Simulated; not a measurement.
# Sb_Ca (0) in a 54-atom cell of CaO (Fm-3m)

How does the lattice of CaO (Fm-3m) respond to Sb_Ca at charge 0, and which states lie at the filling edge? The model is a cell of 54 host atoms with 1 Ca taken out and 1 Sb put in.

Program: an electronic-structure code. Level of theory: plane-wave PAW DFT, r2SCAN; relaxation and single points of a defect supercell. Results are calculated unless marked as measured.

## 1. The starting structure

The cell holds 54 atoms: 26 Ca, 27 O and 1 Sb. Its edges and angles: a = 10.173 Å, b = 10.173 Å, c = 10.173 Å, α = 60.0°, β = 60.0°, γ = 60.0°. It derives from CaO (space group Fm-3m). Nearest the centre at fractional (0.667, 0.667, 0.333): Sb51 at 0.00 Å, O28 at 2.40 Å, O44 at 2.40 Å, O32 at 2.40 Å, O34 at 2.40 Å, O46 at 2.40 Å, O50 at 2.40 Å, Ca21 at 3.39 Å.

Screening for the image-charge correction: ε∞ = 3.85, ε0 = 16.67, computed on the host (DFPT, PBEsol, on the r2SCAN cell), and a cell off the functional's own equilibrium shifts the ionic part.

The cell's shortest repeat is 10.2 Å.

The total moment is held at 1 μB.

## 2. Relaxation, r2SCAN

Each atom starts 0.05 Å or so off its site in a random direction: a symmetric start keeps its symmetry, and would miss off-centre moves and Jahn–Teller distortions. Forces are taken at one point at (¼, ¼, ¼). The electron count is odd, so at least one spin is unpaired; this run locks the moment at 1 μB.

Input file q0_M1.relax/input.yaml:

```yaml
crystal:
  lattice:
    - [0.0, 7.19307716, 7.19307716]
    - [7.19307716, 0.0, 7.19307716]
    - [7.19307716, 7.19307716, 0.0]
  atoms:
    - { symbol: Ca, position: [0.0, 0.0, 0.0] }
    - { symbol: O, position: [0.16666667, 0.16666667, 0.16666667] }
    - { symbol: Ca, position: [0.0, 0.0, 0.33333333] }
    - { symbol: O, position: [0.16666667, 0.16666667, 0.5] }
    - { symbol: Ca, position: [0.0, 0.0, 0.66666667] }
    - { symbol: O, position: [0.16666667, 0.16666667, 0.83333333] }
    - { symbol: Ca, position: [0.0, 0.33333333, 0.0] }
    - { symbol: O, position: [0.16666667, 0.5, 0.16666667] }
    - { symbol: Ca, position: [0.0, 0.33333333, 0.33333333] }
    - { symbol: O, position: [0.16666667, 0.5, 0.5] }
    - { symbol: Ca, position: [0.0, 0.33333333, 0.66666667] }
    - { symbol: O, position: [0.16666667, 0.5, 0.83333333] }
    - { symbol: Ca, position: [0.0, 0.66666667, 0.0] }
    - { symbol: O, position: [0.16666667, 0.83333333, 0.16666667] }
    - { symbol: Ca, position: [0.0, 0.66666667, 0.33333333] }
    - { symbol: O, position: [0.16666667, 0.83333333, 0.5] }
    - { symbol: Ca, position: [0.0, 0.66666667, 0.66666667] }
    - { symbol: O, position: [0.16666667, 0.83333333, 0.83333333] }
    - { symbol: Ca, position: [0.33333333, 0.0, 0.0] }
    - { symbol: O, position: [0.5, 0.16666667, 0.16666667] }
    - { symbol: Ca, position: [0.33333333, 0.0, 0.33333333] }
    - { symbol: O, position: [0.5, 0.16666667, 0.5] }
    - { symbol: Ca, position: [0.33333333, 0.0, 0.66666667] }
    - { symbol: O, position: [0.5, 0.16666667, 0.83333333] }
    - { symbol: Ca, position: [0.33333333, 0.33333333, 0.0] }
    - { symbol: O, position: [0.5, 0.5, 0.16666667] }
    - { symbol: Ca, position: [0.33333333, 0.33333333, 0.33333333] }
    - { symbol: O, position: [0.5, 0.5, 0.5] }
    - { symbol: Ca, position: [0.33333333, 0.33333333, 0.66666667] }
    - { symbol: O, position: [0.5, 0.5, 0.83333333] }
    - { symbol: Ca, position: [0.33333333, 0.66666667, 0.0] }
    - { symbol: O, position: [0.5, 0.83333333, 0.16666667] }
    - { symbol: Ca, position: [0.33333333, 0.66666667, 0.33333333] }
    - { symbol: O, position: [0.5, 0.83333333, 0.5] }
    - { symbol: Ca, position: [0.33333333, 0.66666667, 0.66666667] }
    - { symbol: O, position: [0.5, 0.83333333, 0.83333333] }
    - { symbol: Ca, position: [0.66666667, 0.0, 0.0] }
    - { symbol: O, position: [0.83333333, 0.16666667, 0.16666667] }
    - { symbol: Ca, position: [0.66666667, 0.0, 0.33333333] }
    - { symbol: O, position: [0.83333333, 0.16666667, 0.5] }
    - { symbol: Ca, position: [0.66666667, 0.0, 0.66666667] }
    - { symbol: O, position: [0.83333333, 0.16666667, 0.83333333] }
    - { symbol: Ca, position: [0.66666667, 0.33333333, 0.0] }
    - { symbol: O, position: [0.83333333, 0.5, 0.16666667] }
    - { symbol: Ca, position: [0.66666667, 0.33333333, 0.33333333] }
    - { symbol: O, position: [0.83333333, 0.5, 0.5] }
    - { symbol: Ca, position: [0.66666667, 0.33333333, 0.66666667] }
    - { symbol: O, position: [0.83333333, 0.5, 0.83333333] }
    - { symbol: Ca, position: [0.66666667, 0.66666667, 0.0] }
    - { symbol: O, position: [0.83333333, 0.83333333, 0.16666667] }
    - { symbol: Sb, position: [0.66666667, 0.66666667, 0.33333333] }
    - { symbol: O, position: [0.83333333, 0.83333333, 0.5] }
    - { symbol: Ca, position: [0.66666667, 0.66666667, 0.66666667] }
    - { symbol: O, position: [0.83333333, 0.83333333, 0.83333333] }
  host:
    repeats: [3, 3, 3]
    atoms:
      - { symbol: Ca, position: [0.0, 0.0, 0.0] }
      - { symbol: O, position: [0.5, 0.5, 0.5] }
basis:
  ecutwfc: 500
  xc_grid: 2
hamiltonian:
  xc: r2scan
  pseudopotentials: { kind: paw, paw: { folder: soft_1 } }
kpoints:
  mp_grid: { grid: [1, 1, 1], shift: [0.25, 0.25, 0.25] }
magnetization:
  spin_polarized: true
  initial_magnetization: 1
  spin_locking: { lock_magnetization: hard }
scf:
  occupations: { method: fixed }
  max_iter: 80
output:
  forces: true
  charged_corrections:
    epsilon: 3.85
    static_epsilon: 16.67
    defect_position: [0.666667, 0.666667, 0.333333]
relax:
  f_tol: 0.02
  max_steps: 80
  random_displacement: { amplitude: 0.05, seed: 1112 }
checkpoint:
  write: "../q0_M1.relax.run"
  compress: false
  write_wavefunctions: true
  write_every: 100000
```

On the command line:

```sh
dft run input.yaml --threads 4 --pin off --max-ram 15073MiB --backend cpu --events-out ev --progress --plain --runs-dir out
```

Numbers of over 12 decimals in the logs are rounded to 6 here.

What it wrote:

```text
[... repeated set-up lines and file paths are left out, and long positions are rounded to six places ...]
Warning: This run holds its total moment fixed (magnetization.spin_locking.lock_magnetization: hard) and mixes its density by anderson or broyden (scf.mixing.algorithm, typed or taken by auto). [...]
Engine: dft, aarch64-unknown-linux-gnu
Pseudopotentials: kind: paw
Pseudopotential: Ca, paw, valence charge 10, recommended cutoff 500 eV (meta_gga), soft_1/Ca.paw
Pseudopotential: O, paw, valence charge 6, recommended cutoff 500 eV (meta_gga), soft_1/O.paw
Pseudopotential: Sb, paw, valence charge 15, recommended cutoff 500 eV (meta_gga), soft_1/Sb.paw
Functional definition: r2SCAN
  parameter k0 = 0.174
  parameter k1 = 0.065
  parameter a1 = 4.9479
  exchange = r2scan_x(k0 = k0, k1 = k1, a1 = a1)
  correlation = r2scan_c
Crystal: 54 atoms, lattice volume = 744.345 Å³
Basis set: ecut = 500 eV, 18883 PW (Γ), exchange–correlation on 150×150×150 points (8 copies of the dense FFT grid, shifted against one another)
Bands: 273, of which v1, the nominal top of the filled ones, is band 219 counted from 1 (218 counted from 0)
Symmetry: 1 space group operations
k-points: 1
Non-local potential: Ca, projectors of the file, l = 0: 3, l = 1: 2, l = 2: 2
Non-local potential: O, projectors of the file, l = 0: 2, l = 1: 2, l = 2: 1
Non-local potential: Sb, projectors of the file, l = 0: 2, l = 1: 2, l = 2: 2, l = 3: 1
PAW form: soft (Blöchl's): semilocal exchange-correlation on the pseudo side does not see the compensation charge
PAW frozen core: Ca, regenerated for the run's functional (the file was generated under x = pbe(κ = 0.804, μ = 0.219515), c = pbe(β = 0.066725))
PAW frozen core: O, regenerated for the run's functional (the file was generated under x = pbe(κ = 0.804, μ = 0.219515), c = pbe(β = 0.066725))
PAW frozen core: Sb, regenerated for the run's functional (the file was generated under x = pbe(κ = 0.804, μ = 0.219515), c = pbe(β = 0.066725))
PAW one-centre angular grid: Ca, 302 points (default); XC on 160 Gauss nodes
PAW one-centre angular grid: O, 302 points (default); XC on 160 Gauss nodes
PAW one-centre angular grid: Sb, 590 points (default); XC on 160 Gauss nodes
Initial density: superposition of atomic densities (chi_scale 0.1, normalization cell, long waves kept (reshape's long-wave potential 0.29 eV rms))
Starting moments: Σ|m| = 1 μB on 54 of 54 sites
Initial wavefunctions: pseudopotential atomic-orbital guess
Functional: x = r2scan, c = r2scan; τ floored in thin density (d = 2e-4 eV/Å³)
SCF iter   1: F=—  HF=-69322.494686 eV  |F-HF|=—  |Δ(HF+E_count)|=         —  Δρ=4.53e-2 (↑4.53e-2 ↓4.46e-2)  dr2=8.09e1  dr2_τ=3.57e-1  dr2_m=1.12e-2  M=1.000 μB ∫|m|=1.017 μB  β_m=1.20  ethr=3.10e-3  ⟨swp⟩=9.0  Hψ=2305  notcnv=0  defer=108
preconditioner: auto → Resta (q_TF=auto, 2.497 Å⁻¹)  ε∞=3.1  [insulator: Δε(μ)=0.053 eV  Ē_g=18.363 eV  n_scr=180 (ndim 8)  ℏωp=26.7 eV  f_vac=0.000  ε∞_Penn≈3.1]
spin=Collinear: Resta preconditioning applied to the charge; magnetization (m = ρ↑ − ρ↓) channel mixes plain (no charge-response kernel on spin).
SCF iter   2: F=—  HF=-69311.622432 eV  |F-HF|=—  |Δ(HF+E_count)|=    1.09e1  Δρ=1.98e-2 (↑1.98e-2 ↓1.98e-2)  dr2=1.98e1  dr2_τ=2.31e-1  dr2_m=8.32e-4  M=1.000 μB ∫|m|=1.063 μB  β_m=1.20  ethr=3.10e-3  ⟨swp⟩=5.0  Hψ=1275  notcnv=0  defer=103  κ⁻¹=1.0e0(r=1)
SCF iter   3: F=—  HF=-69308.994296 eV  |F-HF|=—  |Δ(HF+E_count)|=    2.63e0  Δρ=1.19e-2 (↑1.19e-2 ↓1.19e-2)  dr2=6.74e0  dr2_τ=5.49e-2  dr2_m=3.07e-4  M=1.000 μB ∫|m|=1.086 μB  β_m=1.20  ethr=3.10e-3  ⟨swp⟩=3.0  Hψ=763  notcnv=0  defer=104  κ⁻¹=6.0e-2(r=2)
SCF iter   4: F=—  HF=-69309.599824 eV  |F-HF|=—  |Δ(HF+E_count)|=   6.06e-1  Δρ=8.02e-3 (↑8.02e-3 ↓5.11e-3)  dr2=1.73e0  dr2_τ=1.81e-2  dr2_m=7.90e-2  M=1.000 μB ∫|m|=1.132 μB  β_m=1.20  ethr=1.54e-3  ⟨swp⟩=8.0  Hψ=1179  notcnv=0  defer=104  κ⁻¹=1.5e-2(r=3)
SCF iter   5: F=—  HF=-69309.674136 eV  |F-HF|=—  |Δ(HF+E_count)|=   7.43e-2  Δρ=5.56e-3 (↑5.56e-3 ↓4.48e-3)  dr2=1.04e0  dr2_τ=9.25e-3  dr2_m=1.14e-2  M=1.000 μB ∫|m|=1.106 μB  β_m=1.20  ethr=3.96e-4  ⟨swp⟩=3.5  Hψ=873  notcnv=0  defer=105  κ⁻¹=1.7e-3(r=4)
SCF iter   6: F=—  HF=-69309.706840 eV  |F-HF|=—  |Δ(HF+E_count)|=   3.27e-2  Δρ=2.75e-3 (↑2.55e-3 ↓2.75e-3)  dr2=1.84e-1  dr2_τ=2.30e-3  dr2_m=3.79e-3  M=1.000 μB ∫|m|=1.134 μB  β_m=1.20  ethr=2.39e-4  ⟨swp⟩=4.5  Hψ=870  notcnv=0  defer=104  κ⁻¹=8.1e-4(r=5)
SCF iter   7: F=—  HF=-69309.758303 eV  |F-HF|=—  |Δ(HF+E_count)|=   5.15e-2  Δρ=1.55e-3 (↑1.55e-3 ↓1.10e-3)  dr2=4.92e-2  dr2_τ=5.57e-4  dr2_m=2.81e-3  M=1.000 μB ∫|m|=1.124 μB  β_m=1.20  ethr=4.21e-5  ⟨swp⟩=4.0  Hψ=1291  notcnv=0  defer=105  κ⁻¹=6.0e-4(r=6)
SCF iter   8: F=—  HF=-69309.763301 eV  |F-HF|=—  |Δ(HF+E_count)|=   5.00e-3  Δρ=5.69e-4 (↑5.43e-4 ↓5.69e-4)  dr2=6.61e-3  dr2_τ=1.35e-4  dr2_m=1.28e-4  M=1.000 μB ∫|m|=1.111 μB  β_m=1.20  ethr=1.13e-5  ⟨swp⟩=5.5  Hψ=1017  notcnv=0  defer=105  κ⁻¹=1.6e-4(r=7)
SCF iter   9: F=—  HF=-69309.767359 eV  |F-HF|=—  |Δ(HF+E_count)|=   4.06e-3  Δρ=3.68e-4 (↑3.68e-4 ↓2.97e-4)  dr2=2.40e-3  dr2_τ=4.62e-5  dr2_m=7.93e-5  M=1.000 μB ∫|m|=1.112 μB  β_m=1.20  ethr=1.51e-6  ⟨swp⟩=3.5  Hψ=1019  notcnv=0  defer=105  κ⁻¹=3.3e-5(r=8)
SCF iter  10: F=—  HF=-69309.768591 eV  |F-HF|=—  |Δ(HF+E_count)|=   1.23e-3  Δρ=3.29e-4 (↑3.29e-4 ↓1.90e-4)  dr2=2.20e-3  dr2_τ=1.71e-5  dr2_m=6.89e-5  M=1.000 μB ∫|m|=1.115 μB  β_m=1.20  ethr=5.49e-7  ⟨swp⟩=3.5  Hψ=1009  notcnv=0  defer=105  κ⁻¹=9.5e-6(r=8)
SCF iter  11: F=—  HF=-69309.768803 eV  |F-HF|=—  |Δ(HF+E_count)|=   2.13e-4  Δρ=2.78e-4 (↑2.78e-4 ↓1.82e-4)  dr2=1.64e-3  dr2_τ=1.10e-5  dr2_m=2.89e-5  M=1.000 μB ∫|m|=1.115 μB  β_m=1.20  ethr=5.04e-7  ⟨swp⟩=3.0  Hψ=834  notcnv=0  defer=105  κ⁻¹=3.0e-6(r=8)
SCF iter  12: F=—  HF=-69309.768792 eV  |F-HF|=—  |Δ(HF+E_count)|=   1.14e-5  Δρ=1.01e-4 (↑9.07e-5 ↓1.01e-4)  dr2=2.07e-4  dr2_τ=2.55e-6  dr2_m=1.09e-5  M=1.000 μB ∫|m|=1.118 μB  β_m=1.20  ethr=3.76e-7  ⟨swp⟩=4.0  Hψ=1013  notcnv=0  defer=105  κ⁻¹=2.5e-5(r=8)
SCF iter  13: F=—  HF=-69309.768854 eV  |F-HF|=—  |Δ(HF+E_count)|=   6.24e-5  Δρ=8.42e-5 (↑8.42e-5 ↓4.31e-5)  dr2=7.56e-5  dr2_τ=9.25e-7  dr2_m=1.29e-5  M=1.000 μB ∫|m|=1.118 μB  β_m=1.20  ethr=4.73e-8  ⟨swp⟩=2.5  Hψ=920  notcnv=0  defer=105  κ⁻¹=3.2e-5(r=8)
SCF iter  14: F=—  HF=-69309.768990 eV  |F-HF|=—  |Δ(HF+E_count)|=   1.36e-4  Δρ=4.72e-5 (↑4.72e-5 ↓1.99e-5)  dr2=2.46e-5  dr2_τ=2.98e-7  dr2_m=3.30e-6  M=1.000 μB ∫|m|=1.117 μB  β_m=1.20  ethr=1.73e-8  ⟨swp⟩=4.0  Hψ=1083  notcnv=0  defer=105  κ⁻¹=2.5e-5(r=8)
[...]
relax step   5: F+E_penalty+E_count = -69310.70758112 eV  Δ(F+E_penalty+E_count) = -3.544e-2 eV  max|allowed force component| = 1.716e-1 eV/Å  Δτ_max = 0.0464 Å  (7 SCF iters, dr2 threshold 3.02e-5 eV, accepted)
relax step   6: F+E_penalty+E_count = -69310.74219696 eV  Δ(F+E_penalty+E_count) = -3.462e-2 eV  max|allowed force component| = 2.190e-1 eV/Å  Δτ_max = 0.0714 Å  (9 SCF iters, dr2 threshold 7.35e-6 eV, accepted)
relax step   7: F+E_penalty+E_count = -69310.64496293 eV  Δ(F+E_penalty+E_count) = +9.723e-2 eV  max|allowed force component| = 1.052e0 eV/Å  Δτ_max = 0.1953 Å  (9 SCF iters, dr2 threshold 1.20e-5 eV, rejected (line search))
relax step   8: F+E_penalty+E_count = -69310.78039744 eV  Δ(F+E_penalty+E_count) = -3.820e-2 eV  max|allowed force component| = 2.553e-1 eV/Å  Δτ_max = 0.0549 Å  (12 SCF iters, accepted)
relax step   9: F+E_penalty+E_count = -69310.81266621 eV  Δ(F+E_penalty+E_count) = -3.227e-2 eV  max|allowed force component| = 3.039e-1 eV/Å  Δτ_max = 0.0976 Å  (8 SCF iters, dr2 threshold 6.52e-5 eV, accepted)
relax step  10: F+E_penalty+E_count = -69310.78501108 eV  Δ(F+E_penalty+E_count) = +2.766e-2 eV  max|allowed force component| = 3.641e-1 eV/Å  Δτ_max = 0.0979 Å  (7 SCF iters, dr2 threshold 9.24e-5 eV, rejected (line search))
relax step  11: F+E_penalty+E_count = -69310.84127521 eV  Δ(F+E_penalty+E_count) = -2.861e-2 eV  max|allowed force component| = 2.243e-1 eV/Å  Δτ_max = 0.0490 Å  (10 SCF iters, accepted)
relax step  12: F+E_penalty+E_count = -69310.85841408 eV  Δ(F+E_penalty+E_count) = -1.714e-2 eV  max|allowed force component| = 7.422e-2 eV/Å  Δτ_max = 0.0750 Å  (8 SCF iters, dr2 threshold 2.74e-5 eV, accepted)
relax step  13: F+E_penalty+E_count = -69310.86050777 eV  Δ(F+E_penalty+E_count) = -2.094e-3 eV  max|allowed force component| = 1.632e-2 eV/Å  Δτ_max = 0.0293 Å  (9 SCF iters, dr2 threshold 6.03e-7 eV, accepted)
iter 1 solved again at ethr=8.32e-12 eV; its pass at ethr=3.10e-3 eV (dr2=3.64e-8 eV) is discarded
SCF iter   1: F=—  HF=-69310.860508 eV  |F-HF|=—  |Δ(HF+E_count)|=         —  Δρ=1.40e-6 (↑1.40e-6 ↓1.39e-6)  dr2=3.63e-8  dr2_τ=6.27e-10  dr2_m=1.38e-9  M=1.000 μB ∫|m|=1.146 μB  β_m=1.20  ethr=8.32e-12  ⟨swp⟩=1.0  Hψ=1332  notcnv=0  defer=92
SCF iter   2: F=-69310.860508 eV  HF=-69310.860508 eV  |F-HF|=6.94e-9  |Δ(HF+E_count)|=   1.13e-8  Δρ=9.85e-7 (↑9.85e-7 ↓9.55e-7)  dr2=1.89e-8  dr2_τ=2.87e-10  dr2_m=1.88e-10  M=1.000 μB ∫|m|=1.146 μB  ethr=8.32e-12  ⟨swp⟩=2.0  Hψ=1537  notcnv=0
SCF 14 converged in 2 iterations: F = -69310.860508 eV  dr2 = 1.89e-8
relax step  14: F+E_penalty+E_count = -69310.86050778 eV  Δ(F+E_penalty+E_count) = -6.941e-9 eV  max|allowed force component| = 1.632e-2 eV/Å  Δτ_max = 0.0000 Å  (2 SCF iters, accepted)
NSCF: frozen V_eff on 1 k-points
the band table was solved once a step of the walk had ended and its energy, with any forces and stress, was formed, with the checks that follow a solve (2453 applications of the Hamiltonian). They found nothing against the state; [...]
iter 1 solved again at ethr=4.33e-12 eV; its pass at ethr=3.10e-3 eV (dr2=1.89e-8 eV) is discarded
SCF iter   1: F=—  HF=-69310.860508 eV  |F-HF|=—  |Δ(HF+E_count)|=         —  Δρ=9.85e-7 (↑9.85e-7 ↓9.55e-7)  dr2=1.89e-8  dr2_τ=2.87e-10  dr2_m=1.88e-10  M=1.000 μB ∫|m|=1.146 μB  β_m=1.20  ethr=4.33e-12  ⟨swp⟩=1.5  Hψ=1517  notcnv=0
SCF iter   2: F=-69310.860508 eV  HF=-69310.860508 eV  |F-HF|=4.82e-9  |Δ(HF+E_count)|=   4.32e-9  Δρ=7.15e-7 (↑7.15e-7 ↓7.02e-7)  dr2=1.04e-8  dr2_τ=1.59e-10  dr2_m=3.19e-11  M=1.000 μB ∫|m|=1.146 μB  ethr=4.32e-12  ⟨swp⟩=3.0  Hψ=1241  notcnv=0
SCF 15 converged in 2 iterations: F = -69310.860508 eV  dr2 = 1.04e-8
NSCF: frozen V_eff on 1 k-points
the band table was solved once a step of the walk had ended and its energy, with any forces and stress, was formed, with the checks that follow a solve (1795 applications of the Hamiltonian). They found nothing against the state; [...]
SCF converged after 2 iterations
Stability not checked: this state was not tested for a lower state beside it, because the mixer in use, unlike msr1, does not test its closes by its own steps (another_mixer; see scf.mixing.algorithm and scf.lower_state_search)
Magnetization: 1.0000 μB (219.0000 up, 218.0000 down)
Absolute magnetization: 1.1544 μB (∫|ρ↑−ρ↓|, with the PAW one-centre terms)
Spin contamination: 0.0060 ħ² per cell (⟨S²⟩ above its minimum at these occupations)
Per-site moments (μB) at R_I (Å): [(0.000799837, 0.975383), (-0.000332687, 0.976380), (3.465573909749786e-5, 0.988381), [... 51 left out ...]
Free energy (F): -69310.860508 eV
Harris-Foulkes:  -69310.860508 eV  (|F-HF|=4.82e-9)
Internal energy: -69310.860508 eV  (E = F + TS)
E sigma→0 (E₀):  -69310.860508 eV
Fermi energy:    10.734132 (↑ 10.734132, ↓ 8.591717) eV
--- Per-component energies (eV) ---
  E_band       = -3040.114993
  E_kinetic    = 11433.420102
  E_local      = -24703.268512  (includes V_loc(G=0)·N_el)
  E_nonlocal   = 4114.451959
  E_hartree    = 8322.377344
  E_xc         = -5370.140430
  E_vxc        = -7614.064323  (∫ρ·V_xc dr)
  E_paw        = -31657.384482  (= ΣΔE_a)
  E_vpaw       = -3382.990217  (= ΣTr[D̂ρ^β])
  E_aug_tail   = 0.007272  (compensation charges beyond the density's cutoff)
  E_vtau       = 467.574003  (kinetic-family band-sum trace: ∫τ·v_τ [+ j·A + Jᵃ·Aᵃ] dr)
  E_ewald      = -31444.230104
  E_core_change = -6.093657  (= ΣΔE_core)
  E_smearing   = -0.000000  (= −TS)
  E_closure    = 0.000000  (closes the sum)
  Σ components = -69310.860508   (vs F -69310.860508, Δ=0.00e0)
--- Forces (eV/Å), atoms counted from 1 ---
  atom   1  Ca     0.00075441     0.00251572     0.00111979
  atom   2  O     -0.00393201    -0.00239886     0.00035341
  [... 25 atoms left out ...]
  atom  28  O     -0.00563494     0.00116166     0.00409629
  [... 3 atoms left out ...]
  atom  32  O     -0.01292660     0.01483228     0.00679673
  atom  33  Ca     0.00346496    -0.00369051    -0.00404725
  atom  34  O      0.00992518     0.00696640     0.00346166
  atom  35  Ca     0.00610619    -0.00117345    -0.00016729
  [... 8 atoms left out ...]
  atom  44  O      0.00876217    -0.00041863    -0.00392697
  atom  45  Ca    -0.00393249     0.00051465    -0.00112593
  atom  46  O      0.00510573    -0.01276533    -0.00268912
  [... 3 atoms left out ...]
  atom  50  O      0.00267951    -0.00026072     0.00076790
  atom  51  Sb    -0.01539206    -0.00446762    -0.01171064
  [... 3 atoms left out ...]
  max |Σ_I F_I| component: 5.12e-2 eV/Å
--- Band table (eV) ---
  k-point 0 ↑: bands = ["-31.4827", "-31.4603", "-31.4482", "-31.4343", [... 265 left out ...] "16.0370", "16.0446", "16.0603", "16.0969"]
  k-point 0 ↓: bands = ["-31.4828", "-31.4605", "-31.4484", "-31.4345", [... 265 left out ...] "16.0406", "16.0502", "16.0631", "16.1004"]
--- Relaxed structure (14 steps of the walk, 12 accepted, 0 SCFs on fresh bases) ---
  F+E_penalty+E_count = -69310.86050778 eV   max|allowed force component| = 1.632e-2 eV/Å
  atoms:
    - { symbol: Ca, position: [-0.001314, -0.001492, 0.001876] }
    - { symbol: O, position: [0.162041, 0.170671, 0.167631] }
    [... 25 atoms left out ...]
    - { symbol: O, position: [0.498813, 0.499451, 0.502983] }
    [... 3 atoms left out ...]
    - { symbol: O, position: [0.476277, 0.857593, 0.144415] }
    - { symbol: Ca, position: [0.333270, 0.671151, 0.329831] }
    - { symbol: O, position: [0.501052, 0.832304, 0.497677] }
    - { symbol: Ca, position: [0.331409, 0.665663, 0.669123] }
    [... 8 atoms left out ...]
    - { symbol: O, position: [0.835910, 0.498051, 0.166056] }
    - { symbol: Ca, position: [0.666833, 0.333695, 0.334155] }
    - { symbol: O, position: [0.856681, 0.473901, 0.523798] }
    [... 3 atoms left out ...]
    - { symbol: O, position: [0.830602, 0.833222, 0.168589] }
    - { symbol: Sb, position: [0.665188, 0.671526, 0.335615] }
    [... 3 atoms left out ...]
```

Elapsed: 8.6 min, on 4 threads of Arm Neoverse V1, shared host; peak memory 3.2 GiB.

[end of part 1 of 2]

[Logs are printed without paths, hosts, clocks, repeated set-up lines and the standing remarks that a program may print on its own settings, such as how far it seeks lower states.]

[Hosts, paths, dates, database ids (printed as entryN), source tags and the programs' standing remarks are cut or masked in the printed files.]

[A defect's name tells the site on which it was built; relaxed atoms can leave that site.]

[For some hosts the program warned that the k-mesh of the response run may be too coarse for force constants and the static dielectric constant; such warnings are not shown here.]
